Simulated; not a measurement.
# Sharvin conductance of Cr (Im-3m), part 3 of 3

Is Cr (Im-3m) a good ballistic conductor?

unnamed code; plane-wave DFT, PBE, PAW files; ballistic transport by layer matching (Landauer), zero bias.

So far. Step 6 (Current along the normal of (211)): The ballistic conductance of the lead is 1.2e15 S/m², 2.8 % under the 1.2e15 S/m² of the last finished run, within the error estimates, leads' steps apart, of 3.3 and 4.1 %.

## 9. Transmission mesh of span 40 Å

This rung of the mesh ladder takes 18×18 points.

input.yaml reads:

```yaml
crystal:
  lattice:
    - [2.497530662, 0.0, 0.0]
    - [-0.8325102207, 2.3546944897, 0.0]
    - [0.0, 0.0, 4.0784504925]
  atoms:
    - { symbol: Cr, position: [0.0, 0.0, 0.0] }
    - { symbol: Cr, position: [0.5, 0.5, 0.5] }
hamiltonian:
  xc: pbe
scf:
  occupations: { method: fermi_dirac, width: 0.05 }
kpoints:
  mp_grid: { grid: [17, 17, 10] }
output:
  transmission:
    leads: [[0, 0]]
    kmesh: [18, 18]
    e_range: [-0.27, 0.27]
    de: 0.036
```

Command:

```sh
dft run input.yaml --threads 4 --pin off --max-ram 15360MiB --backend cpu --events-out ev --progress --plain --runs-dir out
```

Numbers of over 12 decimals in the logs are rounded to 6 here.

Log:

```text
[...]
Crystal: 2 atoms, lattice volume = 23.985 Å³
Basis set: ecut = 420 eV, 459 PW (Γ)
Bands: 18, of which v1, the nominal top of the filled ones, is band 14 counted from 1 (13 counted from 0)
Symmetry: 16 space group operations
[...]
k-points: 486 of 2890
[...]
SCF iter   1: F=—  HF=-6755.453810 eV  |F-HF|=—  |Δ(HF+E_count)|=         —  Δρ=1.73e-3  dr2=5.59e-5  ethr=1.77e-3  ⟨swp⟩=3.6  Hψ=31263  notcnv=0
[...]
SCF iter   6: F=-6755.454906 eV  HF=-6755.454906 eV  |F-HF|=2.76e-10  |Δ(HF+E_count)|=   4.65e-9  Δρ=1.26e-6  dr2=2.11e-10  ethr=4.59e-11  ⟨swp⟩=1.0  Hψ=27253  notcnv=0
SCF 1 converged in 6 iterations: F = -6755.454906 eV  dr2 = 2.11e-10
[...]
transmission: 60 of 546 steps passed
transmission: 114 of 546 steps passed
[...]
transmission: 546 of 546 steps passed
SCF converged after 6 iterations
Free energy (F): -6755.454906 eV
[...]
Internal energy: -6755.444129 eV  (E = F + TS)
E sigma→0 (E₀):  -6755.449518 eV
Entropy (-TS):   -0.010778 eV (-5.389 meV/atom)
Fermi energy:    18.631387 eV
[...]
--- Band table (eV; the first three rows and the last of 486) ---
  k-point 0: bands = [... 10 lower, 16.2704, 17.7455, 17.7465, 17.7468, 19.6039, 19.7060, 19.7159, 19.7165]
  k-point 1: bands = [... 10 lower, 16.3027, 17.7049, 17.7403, 17.8181, 19.2622, 19.6698, 19.7194, 19.7364]
  k-point 2: bands = [... 10 lower, 16.3975, 17.5886, 17.7123, 18.0283, 18.5827, 19.5558, 19.6846, 19.7292]
  k-point 485: bands = [... 10 lower, 15.9277, 15.9277, 18.1509, 18.1509, 18.9731, 18.9731, 21.0892, 21.0892]
--- Transmission ---
  basis      : 51 plane waves across, 6 finite elements along
  points     : 91, standing for a mesh of 18 x 18
[...]
crystal 0  : Cr2, at the sites [0, 0], period 4.0785 Å: whole cells are its period
[...]
filled         : 3.2 meV over the level at which it is neutral
    channels       : 9.074074e-1 a spin
[...]
slowest decay  : 0.0084 /Å at (0.3889, 0.0556)
```

The job ended after 19 s (4 threads of Arm Neoverse V1, shared host; peak memory 0.45 GiB).

The run finished with changed settings (output.transmission.kmesh = [18, 18]); it serves as a test.

## 10. Transmission mesh of span 130 Å: output.transmission.kmesh = [56, 56]

This rung of the mesh ladder takes 56×56 points.

input.yaml: that of step 9 with these lines changed.

```diff
@@ -17,3 +17,3 @@
     leads: [[0, 0]]
-    kmesh: [18, 18]
+    kmesh: [56, 56]
     e_range: [-0.27, 0.27]
```

Log:

```text
[...]
Crystal: 2 atoms, lattice volume = 23.985 Å³
Basis set: ecut = 420 eV, 459 PW (Γ)
Bands: 18, of which v1, the nominal top of the filled ones, is band 14 counted from 1 (13 counted from 0)
Symmetry: 16 space group operations
[...]
k-points: 486 of 2890
[...]
SCF iter   1: F=—  HF=-6755.453810 eV  |F-HF|=—  |Δ(HF+E_count)|=         —  Δρ=1.73e-3  dr2=5.59e-5  ethr=1.77e-3  ⟨swp⟩=3.6  Hψ=31263  notcnv=0
[...]
SCF iter   6: F=-6755.454906 eV  HF=-6755.454906 eV  |F-HF|=2.76e-10  |Δ(HF+E_count)|=   4.65e-9  Δρ=1.26e-6  dr2=2.11e-10  ethr=4.59e-11  ⟨swp⟩=1.0  Hψ=27253  notcnv=0
SCF 1 converged in 6 iterations: F = -6755.454906 eV  dr2 = 2.11e-10
[...]
transmission: 492 of 4878 steps passed
transmission: 978 of 4878 steps passed
[...]
transmission: 4878 of 4878 steps passed
SCF converged after 6 iterations
Free energy (F): -6755.454906 eV
[...]
Internal energy: -6755.444129 eV  (E = F + TS)
E sigma→0 (E₀):  -6755.449518 eV
Entropy (-TS):   -0.010778 eV (-5.389 meV/atom)
Fermi energy:    18.631387 eV
[...]
--- Band table (eV; the first three rows and the last of 486) ---
  k-point 0: bands = [... 10 lower, 16.2704, 17.7455, 17.7465, 17.7468, 19.6039, 19.7060, 19.7159, 19.7165]
  k-point 1: bands = [... 10 lower, 16.3027, 17.7049, 17.7403, 17.8181, 19.2622, 19.6698, 19.7194, 19.7364]
  k-point 2: bands = [... 10 lower, 16.3975, 17.5886, 17.7123, 18.0283, 18.5827, 19.5558, 19.6846, 19.7292]
  k-point 485: bands = [... 10 lower, 15.9277, 15.9277, 18.1509, 18.1509, 18.9731, 18.9731, 21.0892, 21.0892]
--- Transmission ---
  basis      : 51 plane waves across, 6 finite elements along
  points     : 813, standing for a mesh of 56 x 56
[...]
crystal 0  : Cr2, at the sites [0, 0], period 4.0785 Å: whole cells are its period
[...]
filled         : 9.1 meV over the level at which it is neutral
    channels       : 8.756378e-1 a spin
[...]
slowest decay  : 0.0220 /Å at (0.2500, 0.0893)
```

Wall time 2.6 min (4 threads); peak memory 0.44 GiB; 8.5 min of CPU time.

This step gave:

```yaml
free_energy: -6755.4549 eV
energy_at_zero_smearing: -6755.4495 eV
fermi_energy: 18.63 eV
cell_area: 5.881 Å²
ballistic_conductance_of_the_lead: 1.15e15 S/m²
estimated_errors_of_the_lead_s_conductance: 0, 2, 0.4 % (band edges, k-mesh, distance from neutral)
lead_conductance_per_cell: 0.8727 G₀
```

Per spin. Open channels, zone mean, lead against energy, zero at the Fermi level:

```csv
energy (eV),"open channels, zone mean, lead"
-0.270,0.790
-0.234,0.797
-0.198,0.800
-0.162,0.821
-0.126,0.813
-0.090,0.831
-0.054,0.862
-0.018,0.858
0.018,0.876
0.054,0.906
0.090,0.924
0.126,0.957
0.162,0.987
0.198,1.01
0.234,1.05
0.270,1.17
```

Open channels over k1 and k2. At -0.0180 eV from the Fermi level (the log's summary may quote the solved energy on the other side of it).

Ten even steps from '0' (0.00) to '9' (3.35), each cell a mean:
```
555522200000045555100001222455
555422200000004555000001222345
443222200000000221000001222222
222235865200000000022211222222
222239855530000000222222222222
000016555554000000222222200000
000003555898422222343222220000
000000155988422222345322220000
000000002664223432223311100022
531000000222355554322100001555
555200000222455555322100001555
555400000222455555322100000155
454200000222345543233100000002
000002222532222222489730000000
000002222454322222799855200000
000002222233100000477555530000
000001222222000000045556750000
222222222222000000003558862222
222222200111000000000124432222
432222200000044300000001222355
554322200000355540000001223555
555422200000255553000001223555
```
Columns: k1 (b1) from -0.5 to 0.482; rows upwards: k2 (b2) from -0.5 to 0.482.

K parallel (0, 0); listed up to 1.5 Å⁻¹. Table of Im kz of the slowest decaying states by energy, zero at the Fermi level:

```csv
energy (eV),decay 1 (Å⁻¹),decay 2 (Å⁻¹),decay 3 (Å⁻¹)
-0.270,0.489,0.552,1.24
-0.234,0.488,0.565,1.24
-0.198,0.487,0.578,1.23
-0.162,0.485,0.591,1.22
-0.126,0.483,0.603,1.21
-0.090,0.480,0.615,1.20
-0.054,0.476,0.626,1.19
-0.018,0.472,0.637,1.19
0.018,0.468,0.648,1.18
0.054,0.463,0.658,1.17
0.090,0.457,0.668,1.16
0.126,0.451,0.678,1.15
0.162,0.443,0.687,1.14
0.198,0.436,0.696,1.13
0.234,0.427,0.705,1.12
0.270,0.418,0.714,1.11
```

## 11. Conductance against the mesh

This step: plane-wave DFT, PBE, PAW files; ballistic transport by layer matching (Landauer), zero bias; conductance against the mesh across the current.

The ballistic conductance of the lead by span of the mesh:

```csv
span of the mesh (Å),ballistic conductance of the lead (S/m²)
20.0,1.2e15
40.0,1.2e15
80.0,1.1e15
130.0,1.1e15
```

## 12. Summary of results

```json
{"Sharvin conductance along the normal of (100)": "1.3e15 S/m²", "Sharvin conductance along the normal of (110)": "1.1e15 S/m²", "Sharvin conductance along the normal of (111)": "1.2e15 S/m²", "Sharvin conductance along the normal of (211)": "1.2e15 S/m²", "DOS at the Fermi level per atom": "0.698 states/eV an atom", "r.m.s. Fermi speed": "5.5e5 m/s", "resistivity × relaxation time": "1.1e-21 Ω m s"}
```

What this shows: Cr (Im-3m) conducts ballistically at 1.1 to 1.3×10¹⁵ S/m², near copper's free-electron value, G0 k_F²/4π = 1.14×10¹⁵ S/m² for k_F = 1.36 Å⁻¹. The mean over these directions is 1.2×10¹⁵ S/m²; for a spherical Fermi surface 3/(4 G/A) would give ρλ = 6.3×10⁻¹⁶ Ω m², and narrow wires want a small ρλ. The best direction conducts 12 % more than the worst; with an error estimate of up to 6.6 % on each value, that isn't resolved. This Fermi surface has several sheets, so the spherical formula is a guide alone. With the measured resistivity, 12.7 µΩ cm at 300 K (CRC Handbook of Chemistry and Physics, 84th ed., 2003, Electrical Resistivity of Pure Metals), ρτ gives a relaxation time of 8.5 fs and a mean free path near 4.6 nm. A ballistic conductance counts channels; it says nothing of how often electrons scatter. The runs have no spin polarisation, although Cr can order magnetically, which would change the channels.

[Logs are printed without paths, hosts, clocks, repeated set-up lines and the standing remarks that a program may print on its own settings, such as how far it seeks lower states.]

[Hosts, paths, dates, database ids (printed as entryN), source tags and the programs' standing remarks are cut or masked in the printed files.]
